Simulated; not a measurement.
# Collinear magnetic orders of EuP3, part 2 of 2

A self-consistent run ends on one state, which hangs on the start. Several orders of EuP3 are therefore started and their energies compared.

Plane-wave spin-polarised DFT; first run at PBEsol with U = 6 eV on Eu f; each input names its own settings.

So far, largest site moment (μB): 6.85 in steps 2, 3 and 4.

## 5. Order 4, typed as antiferro q=(0,1/2,1/2) +−+−

Level of this step: PBEsol with U = 6 eV on Eu f; plane-wave spin-polarised DFT, collinear, default PAW files, self-consistent single point.

The density is converged from the given moments; the state reached depends on that start.

The cell is doubled to 16 atoms to hold this order.

The input, input.yaml:

```yaml
crystal:
  lattice:
    - [4.4780938477, -3.62029301, 0.0]
    - [8.9561876954, 7.24058602, 0.0]
    - [2.3120778636, 3.62029301, 5.1374208114]
  atoms:
    - { symbol: Eu, position: [0.83700755, 0.34488172, 0.14724411], spin: 7.0 }
    - { symbol: Eu, position: [0.83700755, 0.84488172, 0.14724411], spin: -7.0 }
    - { symbol: Eu, position: [0.16299245, 0.65511828, 0.85275589], spin: 7.0 }
    - { symbol: Eu, position: [0.16299245, 0.15511828, 0.85275589], spin: -7.0 }
    - { symbol: P, position: [0.61791313, 0.708982325, 0.68387863] }
    - { symbol: P, position: [0.61791313, 0.208982325, 0.68387863] }
    - { symbol: P, position: [0.10184328, 0.96701725, 0.68387863] }
    - { symbol: P, position: [0.10184328, 0.46701725, 0.68387863] }
    - { symbol: P, position: [0.38208687, 0.291017675, 0.31612137] }
    - { symbol: P, position: [0.38208687, 0.791017675, 0.31612137] }
    - { symbol: P, position: [0.89815672, 0.03298275, 0.31612137] }
    - { symbol: P, position: [0.89815672, 0.53298275, 0.31612137] }
    - { symbol: P, position: [0.49282662, 0.897215, 0.69839662] }
    - { symbol: P, position: [0.49282662, 0.397215, 0.69839662] }
    - { symbol: P, position: [0.50717338, 0.102785, 0.30160338] }
    - { symbol: P, position: [0.50717338, 0.602785, 0.30160338] }
magnetization:
  spin_polarized: true
kpoints:
  mp_grid: { grid: [6, 4, 7] }
hamiltonian:
  xc: pbesol
  hubbard:
    sites: [{ species: Eu, l: f, u_eff: 6.0 }]
    projectors: ortho-atomic
scf:
  occupations: { method: fermi_dirac, width: 0.1 }
checkpoint:
  write: ground.run
  compress: false
  write_wavefunctions: false
  write_every: 100000
```

Run with:

```
$ dft run input.yaml --threads 4 --pin off --max-ram 15360MiB --backend cpu --events-out ev --progress --plain --runs-dir out
```

Numbers of over 12 decimals in the logs are rounded to 6 here.

The log of the run:

```text
[...]
Crystal: 16 atoms, lattice volume = 333.152 Å³
Basis set: ecut = 420 eV, 6539 PW (Γ)
Bands: 100, of which v1, the nominal top of the filled ones, is band 64 counted from 1 (63 counted from 0)
Symmetry: 2 space group operations
[...]
k-points: 86 of 168
[...]
k-point 1 ↑: bands = [... 60 lower, 8.6981, 8.8145, 8.9829, 10.0216, 10.2571, 10.9384, 11.2852, 11.4110, ... 32 higher]
  k-point 2 ↑: bands = [... 60 lower, 8.6128, 8.7346, 9.0373, 10.2840, 10.3156, 10.8967, 11.0091, 11.4380, ... 32 higher]
  k-point 85 ↓: bands = [... 60 lower, 8.5829, 8.7248, 8.8028, 9.0098, 10.6047, 10.8765, 11.1447, 11.2369, ... 32 higher]
Occupation matrices written to <dir>
[key lines of the parts left out:]
SCF converged after 18 iterations (11 of them in the search for the orbital order of the open f shells)
Magnetization: -0.0000 μB (64.0000 up, 64.0000 down)
Free energy (F): -43548.464703 eV
Fermi energy:    10.069787 eV
```

It took 6.6 min on 4 threads of Arm Neoverse V2, shared host; peak memory 4.5 GiB.

The run ends antiferromagnetic, with moments up to 6.85 μB, 0.602 meV an atom above the first run in free energy.

## 6. Start 5: antiferro q=(1/2,1/2,1/2) +−+−

The density is converged from the given moments; the state reached depends on that start.

The cell is doubled to 16 atoms to hold this order.

This run holds the same structure in another cell (a 5.758 → 11.517 Å, b 11.517 → 8.956 Å, α 52.5 → 69.8°, β 94.1 → 52.5°, γ 77.9 → 39.0°).

The input, input.yaml:

```yaml
crystal:
  lattice:
    - [8.9561876954, -7.24058602, 0.0]
    - [8.9561876954, 0.0, 0.0]
    - [2.3120778636, -3.62029301, 5.1374208114]
  atoms:
    - { symbol: Eu, position: [0.926377945, 0.83700755, 0.14724411], spin: 7.0 }
    - { symbol: Eu, position: [0.426377945, 0.83700755, 0.14724411], spin: -7.0 }
    - { symbol: Eu, position: [0.573622055, 0.16299245, 0.85275589], spin: 7.0 }
    - { symbol: Eu, position: [0.073622055, 0.16299245, 0.85275589], spin: -7.0 }
    - { symbol: P, position: [0.91609561, 0.10184328, 0.68387863] }
    - { symbol: P, position: [0.41609561, 0.10184328, 0.68387863] }
    - { symbol: P, position: [0.40002576, 0.61791313, 0.68387863] }
    - { symbol: P, position: [0.90002576, 0.61791313, 0.68387863] }
    - { symbol: P, position: [0.58390439, 0.89815672, 0.31612137] }
    - { symbol: P, position: [0.08390439, 0.89815672, 0.31612137] }
    - { symbol: P, position: [0.09997424, 0.38208687, 0.31612137] }
    - { symbol: P, position: [0.59997424, 0.38208687, 0.31612137] }
    - { symbol: P, position: [0.65080169, 0.49282662, 0.69839662] }
    - { symbol: P, position: [0.15080169, 0.49282662, 0.69839662] }
    - { symbol: P, position: [0.84919831, 0.50717338, 0.30160338] }
    - { symbol: P, position: [0.34919831, 0.50717338, 0.30160338] }
magnetization:
  spin_polarized: true
kpoints:
  mp_grid: { grid: [7, 7, 7] }
hamiltonian:
  xc: pbesol
  hubbard:
    sites: [{ species: Eu, l: f, u_eff: 6.0 }]
    projectors: ortho-atomic
scf:
  occupations: { method: fermi_dirac, width: 0.1 }
checkpoint:
  write: ground.run
  compress: false
  write_wavefunctions: false
  write_every: 100000
```

The log of the run:

```text
[...]
Crystal: 16 atoms, lattice volume = 333.152 Å³
Basis set: ecut = 420 eV, 6521 PW (Γ)
Bands: 100, of which v1, the nominal top of the filled ones, is band 64 counted from 1 (63 counted from 0)
Symmetry: 4 space group operations
[...]
k-points: 100 of 343
[...]
k-point 1 ↑: bands = [... 60 lower, 8.6967, 8.8415, 8.8766, 10.0194, 10.2541, 10.6426, 11.0200, 11.3412, ... 32 higher]
  k-point 2 ↑: bands = [... 60 lower, 8.5819, 8.7287, 9.0574, 10.2810, 10.3080, 10.3508, 10.9880, 11.0320, ... 32 higher]
  k-point 99 ↓: bands = [... 60 lower, 8.6504, 9.0481, 9.2868, 9.7806, 10.5048, 10.6535, 10.8482, 11.1161, ... 32 higher]
Occupation matrices written to <dir>
[key lines of the parts left out:]
SCF converged after 17 iterations (9 of them in the search for the orbital order of the open f shells)
Magnetization: -0.0000 μB (64.0000 up, 64.0000 down)
Free energy (F): -43548.473765 eV
Fermi energy:    10.077188 eV
```

The job ended after 7.4 min (4 threads; peak memory 5.2 GiB).

The run ends antiferromagnetic, with moments up to 6.86 μB.

## 7. Start 6: antiferro q=(0,1/2,0) +−−+

This order needs a doubled cell of 16 atoms.

This run holds the same structure in another cell (a 11.517 → 5.758 Å, b 8.956 → 11.517 Å, c 6.697 → 5.575 Å, α 69.8 → 107.6°, β 52.5 → 107.6°, γ 39.0 → 77.9°).

The input, input.yaml:

```yaml
crystal:
  lattice:
    - [4.4780938477, -3.62029301, 0.0]
    - [8.9561876954, 7.24058602, 0.0]
    - [-2.1660159841, 0.0, 5.1374208114]
  atoms:
    - { symbol: Eu, position: [0.83700755, 0.418503775, 0.14724411], spin: 7.0 }
    - { symbol: Eu, position: [0.83700755, 0.918503775, 0.14724411], spin: -7.0 }
    - { symbol: Eu, position: [0.16299245, 0.081496225, 0.85275589], spin: -7.0 }
    - { symbol: Eu, position: [0.16299245, 0.581496225, 0.85275589], spin: 7.0 }
    - { symbol: P, position: [0.61791313, 0.05092164, 0.68387863] }
    - { symbol: P, position: [0.61791313, 0.55092164, 0.68387863] }
    - { symbol: P, position: [0.10184328, 0.308956565, 0.68387863] }
    - { symbol: P, position: [0.10184328, 0.808956565, 0.68387863] }
    - { symbol: P, position: [0.38208687, 0.44907836, 0.31612137] }
    - { symbol: P, position: [0.38208687, 0.94907836, 0.31612137] }
    - { symbol: P, position: [0.89815672, 0.191043435, 0.31612137] }
    - { symbol: P, position: [0.89815672, 0.691043435, 0.31612137] }
    - { symbol: P, position: [0.49282662, 0.24641331, 0.69839662] }
    - { symbol: P, position: [0.49282662, 0.74641331, 0.69839662] }
    - { symbol: P, position: [0.50717338, 0.25358669, 0.30160338] }
    - { symbol: P, position: [0.50717338, 0.75358669, 0.30160338] }
magnetization:
  spin_polarized: true
kpoints:
  mp_grid: { grid: [6, 3, 8] }
hamiltonian:
  xc: pbesol
  hubbard:
    sites: [{ species: Eu, l: f, u_eff: 6.0 }]
    projectors: ortho-atomic
scf:
  occupations: { method: fermi_dirac, width: 0.1 }
checkpoint:
  write: ground.run
  compress: false
  write_wavefunctions: false
  write_every: 100000
```

The log of the run:

```text
[...]
Crystal: 16 atoms, lattice volume = 333.152 Å³
Basis set: ecut = 420 eV, 6531 PW (Γ)
Bands: 100, of which v1, the nominal top of the filled ones, is band 64 counted from 1 (63 counted from 0)
Symmetry: 2 space group operations
[...]
k-points: 74 of 144
[...]
k-point 1 ↑: bands = [... 60 lower, 8.7280, 8.8725, 8.9779, 9.9938, 10.2548, 11.1076, 11.2926, 11.5060, ... 32 higher]
  k-point 2 ↑: bands = [... 60 lower, 8.6220, 8.7258, 9.0394, 10.2394, 10.2717, 10.8559, 11.2444, 11.3852, ... 32 higher]
  k-point 73 ↓: bands = [... 60 lower, 8.5331, 8.6881, 8.8590, 9.0748, 10.3223, 10.8138, 11.2052, 11.2456, ... 32 higher]
Occupation matrices written to <dir>
[key lines of the parts left out:]
SCF converged after 16 iterations (11 of them in the search for the orbital order of the open f shells)
Magnetization: -0.0000 μB (64.0000 up, 64.0000 down)
Free energy (F): -43548.473285 eV
Fermi energy:    10.072465 eV
```

Run time: 5.2 min. Hardware: 4 threads; peak memory 4 GiB.

The run ends antiferromagnetic, with moments up to 6.86 μB, 0.0659 meV an atom above the first run in free energy.

## 8. Ranking

Lowest of the starts tried; no proof of the ground state. Ranking, by row:

```csv
typed order,final state,order kept,energy over the lowest (meV an atom),energy (meV a magnetic atom),largest moment (μB),net moment (μB a cell),atoms
ferro ++,ferromagnetic,yes,0,0,6.854,14.01,8
"antiferro q=(1/2,1/2,1/2) +-+-",antiferromagnetic,yes,0.036,0.144,6.857,0,16
"antiferro q=(0,1/2,0) +--+",antiferromagnetic,yes,0.066,0.264,6.856,0,16
"antiferro q=(0,1/2,1/2) +--+",antiferromagnetic,yes,0.443,1.773,6.854,0,16
"antiferro q=(0,1/2,1/2) +-+-",antiferromagnetic,yes,0.602,2.409,6.855,0,16
antiferro +-,antiferromagnetic,yes,1.08,4.322,6.853,0,8
```

## 9. Against a Heisenberg model

Couplings from a run on the lowest state (constrained moments), the nearest shells, then any above a tenth of the largest J:

```
 pair  distance (Å)  mean J (meV)  range within the shell (meV)
Eu–Eu          3.87         0.752                             0
Eu–Eu          3.88         0.902                             0
Eu–Eu          4.03         0.606                             0
Eu–Eu          5.58        0.0475                             0
Eu–Eu          5.61        0.0271                             0
Eu–Eu          5.76       -0.0944                             0
Eu–Eu          5.98       -0.0717                             0
Eu–Eu          6.70      -0.00127                             0
Eu–Eu          8.39        -0.121                             0
```

With E = −Σ J e·e over ordered pairs, summed pair by pair out to 11.86 Å, the orders cost (meV a magnetic atom):

| typed order | self-consistent | from the couplings |
| --- | --- | --- |
| ferro ++ | 0.0 | 0.0 |
| antiferro q=(1/2,1/2,1/2) +-+- | 0.1 | 0.6 |
| antiferro q=(0,1/2,0) +--+ | 0.3 | 0.7 |
| antiferro q=(0,1/2,1/2) +--+ | 1.8 | 2.2 |
| antiferro q=(0,1/2,1/2) +-+- | 2.4 | 2.8 |
| antiferro +- | 4.3 | 4.9 |

## 10. Summary of results

| Property | Result |
| --- | --- |
| lowest state found | ferromagnetic (typed ferro ++) |
| largest site moment in that state | 6.85 μB |
| net moment a cell in that state | 14.0 μB |
| next state | antiferromagnetic, 0.144 meV a magnetic atom higher |

In words: Of the runs that finished, the ferromagnetic state from the start «ferro ++» lies lowest, with moments up to 6.85 μB, 0.14 meV a magnetic atom below the next, an antiferromagnetic state. The two lowest states lie so close that the mesh, the functional or spin–orbit coupling could swap them. The moments on Eu change by no more than 1 % between the orders, so they keep their size. A coupling run on the lowest state with moments reads a negative rotation (-0.99 meV a cell at q = (0.25, 0.25, -0.12) of its cell, a point of a coarse mesh), so another order, collinear or not, may lie lower; for orders in the ranking the self-consistent energies outweigh this reading. The couplings rank the orders as the self-consistent runs do; the largest miss is 0.622 meV, on an order at 4.32 meV. These are free energies at a smearing of 0.1 eV; extrapolated to zero width the step to the next state is 0.438 meV a magnetic atom.

What this leaves open: The k meshes of the cells are not all equivalent, which blurs small differences. Only free energies at a smearing of 0.1 eV are compared; with states at the Fermi level the differences shift at zero width. Only 6 distinct end states were reached, which is no proof of the ground state: further patterns and wavevectors are not in the ranking. The cell is a computed entry of a database, at its computed volume; whether it is the phase that this substance takes at low temperature was not checked, so the results belong to this structure alone. The 4f shell is half filled, so it carries no orbital moment to first order.

[Logs and program files are shortened in this print: banners, set-up blocks, solver, clock and traceback lines can be left out without a mark of their own.]

[Logs are printed without paths, hosts, clocks, repeated set-up lines and the standing remarks that a program may print on its own settings, such as how far it seeks lower states.]

[Hosts, paths, dates, database ids (printed as entryN), source tags and the programs' standing remarks are cut or masked in the printed files.]

[Where a cell is said to come from a database of computed structures, the database is the Materials Project.]
